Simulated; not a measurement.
# CaHBr (layers cut from the bulk crystal): the gap up the ladder of methods

Aim: the gap of CaHBr (layers cut from the bulk crystal) at several levels of theory on one structure, with the time that each takes.

Program: an electronic-structure code. Level of theory: density functionals, hybrids and G0W0, plane waves, PAW. Results are calculated unless marked as measured.

**1. Starting point**

The cell holds 12 atoms: 4 Br, 4 Ca and 4 H. Cell: a = 3.758 Å, b = 3.758 Å, c = 48.500 Å, α = 90.0°, β = 90.0°, γ = 90.0°. It derives from CaHBr. Regions: layer 1, 6 atoms (2 Br, 2 Ca and 2 H); layer 2, 6 atoms (2 Br, 2 Ca and 2 H). Vacuum lies along c.

The structure was relaxed with PBEsol-D3(BJ). At the settings of the band run the largest force is still 0.07 eV/Å. The runs that relaxed it are not among those shown. The Coulomb interaction is cut off across the vacuum.

**2. PBEsol on the 6×6×1 mesh**

The cheap functional maps the bands first; the places of the edges decide which points the dearer methods must see.

This step: DFT, PBEsol, plane waves, PAW; PAW set soft_1.

Input file input.yaml:

```yaml
crystal:
  lattice:
    - [3.7578415835, 0.0, 0.0]
    - [0.0, 3.7578415835, 0.0]
    - [0.0, 0.0, 48.5]
  atoms:
    - { symbol: Br, position: [0.0, 0.5, 0.3695835134] }
    - { symbol: Ca, position: [0.5, 0.0, 0.3970131459] }
    - { symbol: H, position: [0.5, 0.5, 0.4230615292] }
    - { symbol: H, position: [0.0, 0.0, 0.4230615292] }
    - { symbol: Ca, position: [0.0, 0.5, 0.4491791566] }
    - { symbol: Br, position: [0.5, 0.0, 0.4750535833] }
    - { symbol: Br, position: [0.0, 0.5, 0.5249464167] }
    - { symbol: Ca, position: [0.5, 0.0, 0.5508208434] }
    - { symbol: H, position: [0.5, 0.5, 0.5769384708] }
    - { symbol: H, position: [0.0, 0.0, 0.5769384708] }
    - { symbol: Ca, position: [0.0, 0.5, 0.6029868541] }
    - { symbol: Br, position: [0.5, 0.0, 0.6304164866] }
  periodic: [true, true, false]
kpoints:
  mp_grid: { grid: [6, 6, 1] }
  band_path:
    path: [[0, 0, 0], [0.5, 0, 0], [0.5, 0.5, 0], [0, 0.5, 0], [0, 0, 0]]
    npoints: 10
hamiltonian:
  xc: pbesol
  pseudopotentials: { kind: paw, paw: { folder: soft_1 }, xc_functional: pbe }
scf:
  occupations: { method: fermi_dirac, width: 0.02 }
  n_extra_bands: 8
output:
  eigenvalues: true
  forces: true
  stress: true
  write_density: true
  write_potential: true
  elf: true
  volumetric_format: npy
```

Run with:

```console
dft run input.yaml --threads 2 --pin off --max-ram 92160MiB --backend cuda --events-out ev --progress --plain --runs-dir out --devices 1 --max-vram 13GiB
```

Numbers of over 12 decimals in the logs are rounded to 6 here.

Log:

```text
scf.n_extra_bands = 8 over 36 filled bands (N_el = 72.0): the run solves 44 bands
GPUs: using 1 of 1 available (devices: 1).
Engine: dft, x86_64-unknown-linux-gnu
Pseudopotentials: kind: paw
Pseudopotential: Br, paw, valence charge 7, recommended cutoff 420 eV (normal), soft_1/Br.paw
Pseudopotential: Ca, paw, valence charge 10, recommended cutoff 420 eV (normal), soft_1/Ca.paw
Pseudopotential: H, paw, valence charge 1, recommended cutoff 420 eV (normal), soft_1/H.paw
Functional definition: PBEsol
  exchange = pbesol_x
  correlation = pbesol_c
device memory: the entry about to start is reckoned to put 4.4 GiB on a device that reports 38.4 GiB free (of which the cap on the GPU budget leaves the run 13.0 GiB)
GPU FFT provider: cuFFT
GPU libraries: cuBLAS 13.8.2, cuFFT 12.4.0, cuSOLVER 12.3.4
Crystal: 12 atoms, lattice volume = 684.887 Å³
Basis set: ecut = 420 eV, 13363 PW (Γ), exchange–correlation on 54×54×720 points (8 copies of the dense FFT grid, shifted against one another)
Bands: 44, of which v1, the nominal top of the filled ones, is band 36 counted from 1 (35 counted from 0)
Symmetry: 16 space group operations
Space group: P4/nmm (ITA 129), of the structure as read, at distance tolerance 8.8e-5 Å
k-points: 10 of 36
Non-local potential: Br, projectors of the file, l = 0: 2, l = 1: 2, l = 2: 2
Non-local potential: Ca, projectors of the file, l = 0: 3, l = 1: 2, l = 2: 2
Non-local potential: H, projectors of the file, l = 0: 2, l = 1: 1
PAW form: soft (Blöchl's): semilocal exchange-correlation on the pseudo side does not see the compensation charge
PAW frozen core: Br, regenerated for the run's functional, and the local potential with it (the file was generated under x = pbe(κ = 0.804, μ = 0.219515), c = pbe(β = 0.066725))
PAW frozen core: Ca, regenerated for the run's functional, and the local potential with it (the file was generated under x = pbe(κ = 0.804, μ = 0.219515), c = pbe(β = 0.066725))
PAW one-centre angular grid: Br, 110 points (default); XC on 64 Gauss nodes
PAW one-centre angular grid: Ca, 110 points (default); XC on 64 Gauss nodes
PAW one-centre angular grid: H, 110 points (default); XC on 64 Gauss nodes
Initial density: superposition of atomic densities (neutral atoms: chi_scale 0, normalization atom)
Initial wavefunctions: pseudopotential atomic-orbital guess
GPU buffer pool allocated for 262440 grid points (all kernels)
GPU transforms: local potential and band sums: pruned to the plane-wave sphere, on 25×25×360
Functional: x = pbesol(κ = 0.804, μ = 0.123457), c = pbesol(β = 0.046)
SCF iter   1: F=—  HF=-18202.324606 eV  |F-HF|=—  |Δ(HF+E_count)|=         —  Δρ=2.51e-2  dr2=8.47e0  ethr=3.10e-3  ⟨swp⟩=26.9  Hψ=4265  notcnv=0
preconditioner: auto → Resta (q_TF=auto, 1.874 Å⁻¹)  ε∞=2.0  [insulator: Δε(μ)=3.633 eV  Ē_g=8.916 eV  σ=0.020 eV  W_gap=1.00  n_scr=80 (ndim 8)  ℏωp=9.0 eV  f_vac=0.660  D(μ)=0.00/eV (n_scr^D=0)  ε∞_Penn≈2.0  vacuum switching on, ρ_ref=5.8e-3 e/Å³]
SCF iter   2: F=—  HF=-18199.994715 eV  |F-HF|=—  |Δ(HF+E_count)|=    2.33e0  Δρ=9.71e-3  dr2=7.81e-1  ethr=3.10e-3  ⟨swp⟩=4.6  Hψ=876  notcnv=0  defer=36
SCF iter   3: F=—  HF=-18199.807173 eV  |F-HF|=—  |Δ(HF+E_count)|=   1.88e-1  Δρ=2.62e-3  dr2=6.40e-2  ethr=1.08e-3  ⟨swp⟩=3.0  Hψ=827  notcnv=0  defer=36
SCF iter   4: F=—  HF=-18199.819093 eV  |F-HF|=—  |Δ(HF+E_count)|=   1.19e-2  Δρ=1.04e-3  dr2=5.21e-3  ethr=8.89e-5  ⟨swp⟩=4.1  Hψ=851  notcnv=0  defer=36
SCF iter   5: F=—  HF=-18199.823816 eV  |F-HF|=—  |Δ(HF+E_count)|=   4.72e-3  Δρ=2.22e-4  dr2=1.36e-3  ethr=7.24e-6  ⟨swp⟩=3.7  Hψ=919  notcnv=0  defer=36
SCF iter   6: F=—  HF=-18199.823773 eV  |F-HF|=—  |Δ(HF+E_count)|=   4.34e-5  Δρ=5.76e-5  dr2=7.02e-5  ethr=1.89e-6  ⟨swp⟩=3.2  Hψ=807  notcnv=0  defer=36
SCF iter   7: F=—  HF=-18199.823594 eV  |F-HF|=—  |Δ(HF+E_count)|=   1.79e-4  Δρ=2.27e-5  dr2=3.12e-6  ethr=9.75e-8  ⟨swp⟩=3.1  Hψ=867  notcnv=0  defer=36
SCF iter   8: F=—  HF=-18199.823600 eV  |F-HF|=—  |Δ(HF+E_count)|=   5.87e-6  Δρ=6.12e-6  dr2=3.89e-7  ethr=4.34e-9  ⟨swp⟩=3.0  Hψ=891  notcnv=0  defer=36
SCF iter   9: F=-18199.823600 eV  HF=-18199.823600 eV  |F-HF|=1.13e-8  |Δ(HF+E_count)|=   5.75e-7  Δρ=1.30e-6  dr2=1.19e-8  ethr=1.39e-10  ⟨swp⟩=31.6  Hψ=5421  notcnv=0
SCF 1 converged in 9 iterations: F = -18199.823600 eV  dr2 = 1.19e-8
[...]
device memory: the entry about to start is reckoned to put 3.3 GiB on a device that reports 38.8 GiB free (of which the cap on the GPU budget leaves the run 13.0 GiB)
NSCF: frozen V_eff on 41 k-points
SCF converged after 9 iterations
Free energy (F): -18199.823600 eV
Harris-Foulkes:  -18199.823600 eV  (|F-HF|=1.13e-8)
Internal energy: -18199.823600 eV  (E = F + TS)
E sigma→0 (E₀):  -18199.823600 eV
Fermi energy:    -4.765801 eV
--- Per-component energies (eV) ---
  E_band       = -1422.138419
  E_kinetic    = 1605.385895
  E_local      = -245144.424774  (includes V_loc(G=0)·N_el)
  E_nonlocal   = 573.926189
  E_hartree    = 121489.732143
  E_xc         = -1327.813988
  E_vxc        = -1122.735260  (∫ρ·V_xc dr)
  E_paw        = -12452.520046  (= ΣΔE_a)
  E_vpaw       = -313.740097  (= ΣTr[D̂ρ^β])
  E_aug_tail   = -0.003794  (compensation charges beyond the density's cutoff)
  E_ewald      = 117055.050514
  E_core_change = 0.844261  (= ΣΔE_core)
  E_smearing   = -0.000000  (= −TS)
  E_closure    = 0.000000  (closes the sum)
  Σ components = -18199.823600   (vs F -18199.823600, Δ=0.00e0)
--- Forces (eV/Å), atoms counted from 1 ---
  atom   1  Br    -0.00000000     0.00000000    -0.06973730
  atom   2  Ca     0.00000000     0.00000000    -0.06667543
  atom   3  H      0.00000000     0.00000000    -0.00419789
  atom   4  H      0.00000000     0.00000000    -0.00419789
  atom   5  Ca     0.00000000     0.00000000    -0.02986512
  atom   6  Br     0.00000000     0.00000000     0.00688237
  atom   7  Br     0.00000000     0.00000000    -0.00688237
  atom   8  Ca     0.00000000     0.00000000     0.02986512
  atom   9  H      0.00000000     0.00000000     0.00419789
  atom  10  H      0.00000000     0.00000000     0.00419789
  atom  11  Ca     0.00000000     0.00000000     0.06667543
  atom  12  Br     0.00000000     0.00000000     0.06973730
  max |Σ_I F_I| component: 0.00e0 eV/Å
--- 2D stress c σ (N/m, compression-positive) ---
        2.741583       0.000000       0.000000
        0.000000       2.741583       0.000000
        0.000000       0.000000       0.000000
  P = ½ c Tr σ = 2.7416 N/m
--- Band table (eV; the first three rows and the last of 10) ---
  k-point 0: bands = [... 32 lower, -7.4511, -6.8614, -6.8549, -6.8151, -2.8227, -2.7084, -2.0524, -1.9695 (-1.9695°), ... 4 higher]
  k-point 1: bands = [... 32 lower, -7.1495, -6.9536, -6.8248, -6.7369, -2.3998, -2.3029, -2.1447, -1.8063, ... 4 higher]
  k-point 2: bands = [... 32 lower, -7.2427, -7.2325, -6.9474, -6.8766, -2.3024, -2.0286, -1.8746, -1.8234, ... 4 higher]
  k-point 9: bands = [... 32 lower, -7.7231, -7.7231, -7.6829, -7.6829, -2.4696, -2.4696, -1.8768, -1.8768, ... 4 higher]
  ° read free of the cell's end (the report's vacuum.weakly_bound_levels)
```

Elapsed: 10 s, on 1 × NVIDIA H100 80GB HBM3 (shared by 6 runs) with 2 threads of AMD EPYC 7R13 (Zen 3), shared host; peak memory 1.2 GiB; 13 s of CPU time.

Reading the cycles: dr2 is the Hartree energy of the density residual (eV), the measure of convergence; HF is the Harris–Foulkes estimate of the energy, which meets the free energy F at convergence.

This step gave:

| Property | Result |
| --- | --- |
| filled bands | 36 |
| gap | 3.914 eV |
| valence top at | k = (0.000, 0.167, 0.000) |
| conduction bottom at | Γ |
| least direct gap | 3.992 eV |
| cell height | 48.5 Å |
| thickness between outer atoms | 12.65 Å |
| ionisation potential (top face) | 6.737 eV |
| electron affinity (top face) | 2.823 eV |

The gap is indirect, with the least direct gap 0.08 eV higher.

**3. PBEsol+SOC on the 6×6×1 mesh**

Spin-orbit coupling can split or shift the edges; a non-collinear run measures by how much.

This step: DFT, PBEsol with spin-orbit coupling, plane waves, PAW; PAW set soft_1.

Changes to input.yaml since step 2:

```diff
@@ -22,10 +22,18 @@
   band_path:
-    path: [[0, 0, 0], [0.5, 0, 0], [0.5, 0.5, 0], [0, 0.5, 0], [0, 0, 0]]
-    npoints: 10
+    path:
+      - [0.0, 0.0, 0.0]
+      - [0.5, 0.0, 0.0]
+      - [0.5, 0.5, 0.0]
+      - [0.0, 0.5, 0.0]
+      - [0.0, 0.1666666667, 0.0]
+    npoints: 1
 hamiltonian:
   xc: pbesol
-  pseudopotentials: { kind: paw, paw: { folder: soft_1 }, xc_functional: pbe }
+  pseudopotentials: { kind: paw_fr, paw: { folder: soft_1 }, xc_functional: pbe }
 scf:
-  occupations: { method: fermi_dirac, width: 0.02 }
-  n_extra_bands: 8
+  occupations: { method: fixed }
+  n_extra_bands: 16
+magnetization:
+  noncollinear: true
+  spin_orbit: true
 output:
```

Log:

```text
[...]
GPUs: using 1 of 1 available (devices: 1).
[...]
non-collinear run that drives no moment, with spin-orbit: no starting moment large enough to seed its density (crystal.atoms[].spin), no starting occupations that ask for one, no magnetisation constraint and no magnetic field, so the semilocal B_xc is pinned to zero
[...]
GPU FFT provider: cuFFT
GPU libraries: cuBLAS 13.8.2, cuFFT 12.4.0, cuSOLVER 12.3.4
Crystal: 12 atoms, lattice volume = 684.887 Å³
Basis set: ecut = 420 eV, 13363 PW (Γ), exchange–correlation on 54×54×720 points (8 copies of the dense FFT grid, shifted against one another)
Bands: 88, of which v1, the nominal top of the filled ones, is band 72 counted from 1 (71 counted from 0)
Symmetry: 16 space group operations + 16 with time reversal
[...]
k-points: 10 of 36
[...]
atom  10  H      0.00000000     0.00000000     0.00419368
  atom  11  Ca     0.00000000     0.00000000     0.06541990
  atom  12  Br     0.00000000     0.00000000     0.07104697
  max |Σ_I F_I| component: 2.02e-28 eV/Å
--- 2D stress c σ (N/m, compression-positive) ---
        2.752315       0.000000       0.000000
        0.000000       2.752315       0.000000
        0.000000       0.000000       0.000000
  P = ½ c Tr σ = 2.7523 N/m
--- Band table (eV; the first three rows and the last of 10) ---
  k-point 0: bands = [... 68 lower, -6.8534, -6.8534, -6.7638, -6.7638, -2.8214, -2.8214, -2.7070, -2.7070, ... 12 higher]
  k-point 1: bands = [... 68 lower, -6.8174, -6.8174, -6.7066, -6.7066, -2.3986, -2.3986, -2.3019, -2.3019, ... 12 higher]
  k-point 2: bands = [... 68 lower, -6.9219, -6.9219, -6.8553, -6.8553, -2.3010, -2.3010, -2.0274, -2.0274, ... 12 higher]
  k-point 9: bands = [... 68 lower, -7.6800, -7.6800, -7.6800, -7.6800, -2.4684, -2.4684, -2.4684, -2.4684, ... 12 higher]
  ° read free of the cell's end (the report's vacuum.weakly_bound_levels)
[key lines of the parts left out:]
SCF converged after 10 iterations
Magnetization: |M| = 0.0000 μB,  M = (+0.0000, +0.0000, +0.0000) μB
Free energy (F): -18201.366311 eV
Fermi energy:    -6.706605 eV
```

The job ended after 15 s (1 × NVIDIA H100 80GB HBM3 (shared by 6 runs) with 2 threads; peak memory 1.7 GiB).

This step gave:

```
gap                             : 3.885 eV
valence top at                  : k = (0.000, 0.167, 0.000)
conduction bottom at            : Γ
least direct gap                : 3.942 eV
cell height                     : 48.5 Å
thickness between outer atoms   : 12.65 Å
ionisation potential (top face) : 6.707 eV
electron affinity (top face)    : 2.821 eV
```

The gap stands −0.03 eV against PBEsol.

**4. HSE06 on the 6×6×1 mesh**

The screened hybrid is the usual rung above semilocal functionals: a quarter of exact exchange, cut off beyond a few ångström.

This step: DFT, HSE06, plane waves, PAW; PAW set soft_1.

Changes to input.yaml since step 3:

```diff
@@ -30,17 +30,8 @@
 hamiltonian:
-  xc: pbesol
-  pseudopotentials: { kind: paw_fr, paw: { folder: soft_1 }, xc_functional: pbe }
+  xc: hse06
+  pseudopotentials: { kind: paw, paw: { folder: soft_1 } }
 scf:
   occupations: { method: fixed }
-  n_extra_bands: 16
-magnetization:
-  noncollinear: true
-  spin_orbit: true
+  n_extra_bands: 8
 output:
   eigenvalues: true
-  forces: true
-  stress: true
-  write_density: true
-  write_potential: true
-  elf: true
-  volumetric_format: npy
```

Log:

```text
[...]
GPUs: using 1 of 1 available (devices: 1).
[...]
davidson cushion auto → on  (no smearing: the cushion is to keep the highest requested band from converging to the state above it; pin scf.eigensolver.cushion to override)
[...]
GPU FFT provider: cuFFT
GPU libraries: cuBLAS 13.8.2, cuFFT 12.4.0, cuSOLVER 12.3.4
Crystal: 12 atoms, lattice volume = 684.887 Å³
Basis set: ecut = 420 eV, 13363 PW (Γ)
[...]
k-point 0: bands = [... 32 lower, -8.2793, -7.6226, -7.6185, -7.6139, -2.2334, -2.0933, -1.4641, -1.4461, ... 4 higher]
  k-point 1: bands = [... 32 lower, -7.9881, -7.7651, -7.6182, -7.5353, -1.7869, -1.6656, -1.5058, -1.1437, ... 4 higher]
  k-point 2: bands = [... 32 lower, -8.1057, -8.0777, -7.7835, -7.6924, -1.6584, -1.3735, -1.2063, -1.1593, ... 4 higher]
  k-point 9: bands = [... 32 lower, -8.6873, -8.6873, -8.6299, -8.6299, -1.9301, -1.9301, -1.3165, -1.3165, ... 4 higher]
  the weakly bound empty levels are not read free of the cell's end (exact_exchange)
[key lines of the parts left out:]
Free energy (F): -18491.150679 eV
Fermi energy:    -7.535336 eV
```

It took 62 s on 1 × NVIDIA H100 80GB HBM3 (shared by 6 runs) with 2 threads; peak memory 1.9 GiB.

Numbers from this step:

```yaml
gap: 5.302 eV
valence_top_at: k = (0.000, 0.167, 0.000)
conduction_bottom_at: Γ
least_direct_gap: 5.381 eV
ionisation_potential_top_face: 7.535 eV
electron_affinity_top_face: 2.233 eV
```

The gap stands +1.39 eV against PBEsol.

**5. G0W0@PBEsol, 6×6×1 mesh, 814 empty bands, screening to 65 eV, PAW set soft_1 files**

G0W0 replaces the xc potential by the self-energy, built once from these orbitals. Only a window of levels is corrected, while the sums run over the empty bands that the input names. This step takes PAW set soft_1 files.

This step: G0W0 on PBEsol, plane waves, PAW; PAW set soft_1.

Changes to input.yaml since step 4:

```diff
@@ -21,17 +21,13 @@
   mp_grid: { grid: [6, 6, 1] }
-  band_path:
-    path:
-      - [0.0, 0.0, 0.0]
-      - [0.5, 0.0, 0.0]
-      - [0.5, 0.5, 0.0]
-      - [0.0, 0.5, 0.0]
-      - [0.0, 0.1666666667, 0.0]
-    npoints: 1
 hamiltonian:
-  xc: hse06
-  pseudopotentials: { kind: paw, paw: { folder: soft_1 } }
+  xc: pbesol
+  pseudopotentials: { kind: paw, paw: { folder: soft_1 }, xc_functional: pbe }
 scf:
   occupations: { method: fixed }
-  n_extra_bands: 8
-output:
-  eigenvalues: true
+  convergence: { dr2_threshold: 1.0e-10 }
+gw:
+  n_empty_bands: 814
+  ecut_chi: 65.0
+  qp_bands: [v4, c4]
+  qp_kpoints: band_edges
+  screening: { model: contour_deformation }
```

Log:

```text
GPUs: using 1 of 1 available (devices: 1).
[...]
GPU FFT provider: cuFFT
GPU libraries: cuBLAS 13.8.2, cuFFT 12.4.0, cuSOLVER 12.3.4
Crystal: 12 atoms, lattice volume = 684.887 Å³
Basis set: ecut = 420 eV, 13363 PW (Γ)
Bands: 48, of which v1, the nominal top of the filled ones, is band 36 counted from 1 (35 counted from 0)
Symmetry: 16 space group operations
[...]
k-points: 10 of 36
[...]
1    40     -1.8062    -7.0211    -4.2866   -13.0158  0.8068    -0.0551    -0.0981  root
[...]
9    37     -2.4695    -6.2407    -3.9170   -11.4080  0.8180    -1.2003    -1.2192  root
     9    38     -2.4695    -6.2407    -3.9170   -11.4080  0.8180    -1.2003    -1.2192  root
     9    39     -1.8767    -6.9287    -3.9755   -12.2791  0.8103    -0.4757    -0.5019  root
     9    40     -1.8767    -6.9287    -3.9755   -12.2791  0.8103    -0.4757    -0.5019  root
[key lines of the parts left out:]
SCF converged after 12 iterations
Free energy (F): -18199.823592 eV
Fermi energy:    -6.736880 eV
```

Wall time 75 s (1 × NVIDIA H100 80GB HBM3 (shared by 6 runs) with 2 threads); peak memory 4.2 GiB.

Numbers from this step:

- bands summed: 850
- plane waves in the screening matrix: 875
- G0W0 gap on the mesh: 6.588 eV
- k of the valence top: 0, 0.1667, 0
- k of the conduction bottom: 0, 0, 0
- starting gap on the mesh: 3.914 eV
- least direct G0W0 gap on the computed points: 6.651 eV

The gap on the mesh goes from 3.91 eV to 6.59 eV, a correction of +2.67 eV. Between the two edge states, bare exchange in place of the xc potential would open the gap by 8.79 eV, and correlation takes back 6.12 eV.

**6. Gap and cost by level**

Times are wall times on 1 × NVIDIA H100 80GB HBM3 (shared by 6 runs) with 2 threads of AMD EPYC 7R13 (Zen 3), shared host, good to a factor of about two. G0W0 rows are gaps on the mesh, lowered by the amount that the mesh misses the start's edges, a rough step that assumes the same correction there, and left as they are where G0W0 moved an edge. Each GW time includes its own self-consistent start, and the row with a band path holds that path's cost.

```csv
level,mesh,"empty bands, cutoff",gap (eV),least direct gap (eV),time
PBEsol,6×6×1,-,3.91,3.99,10 s
PBEsol+SOC,6×6×1,-,3.89,3.94,15 s
HSE06,6×6×1,-,5.30,5.38,62 s
G0W0@PBEsol,6×6×1,"814, 65 eV",6.59,-,75 s
```

**7. Summary of results**

- PBEsol: 3.91 eV
- PBEsol+SOC: 3.89 eV
- HSE06: 5.30 eV
- G0W0@PBEsol: 6.59 eV (850 bands)
- how G0W0 is read: gap on the mesh, lowered by the amount that the mesh misses the start's edges, a rough step that assumes the same correction there
- known limits: not at the basis limit; coarse mesh for a sheet; no spin-orbit coupling

In words: No functional comes within 0.25 eV of G0W0@PBEsol. Of the functionals, HSE06 lies nearest G0W0@PBEsol (−1.29 eV). Spin-orbit coupling changes the PBEsol gap by −0.03 eV; only rows marked SOC hold it. Bands and cutoff are finite, so the gap is not at the basis limit. The miss can reach some tenths of an eV and take either sign; the mesh is an error of its own. The mesh in the plane is coarse for a sheet; gap and any exciton binding can still move on denser ones.

[Paths, hosts, dates, memory and timing lines, banners, echoed tables and standing remarks are left out of the program output.]

[Logs are printed without paths, hosts, clocks, repeated set-up lines and the standing remarks that a program may print on its own settings, such as how far it seeks lower states.]

[Runs of the session that timed out or met a known fault of the program may be left out.]

[Cells called generated may have been cut or substituted from an entry of the Crystallography Open Database or the Materials Project.]

[Hosts, paths, dates, database ids (printed as entryN), source tags and the programs' standing remarks are cut or masked in the printed files.]
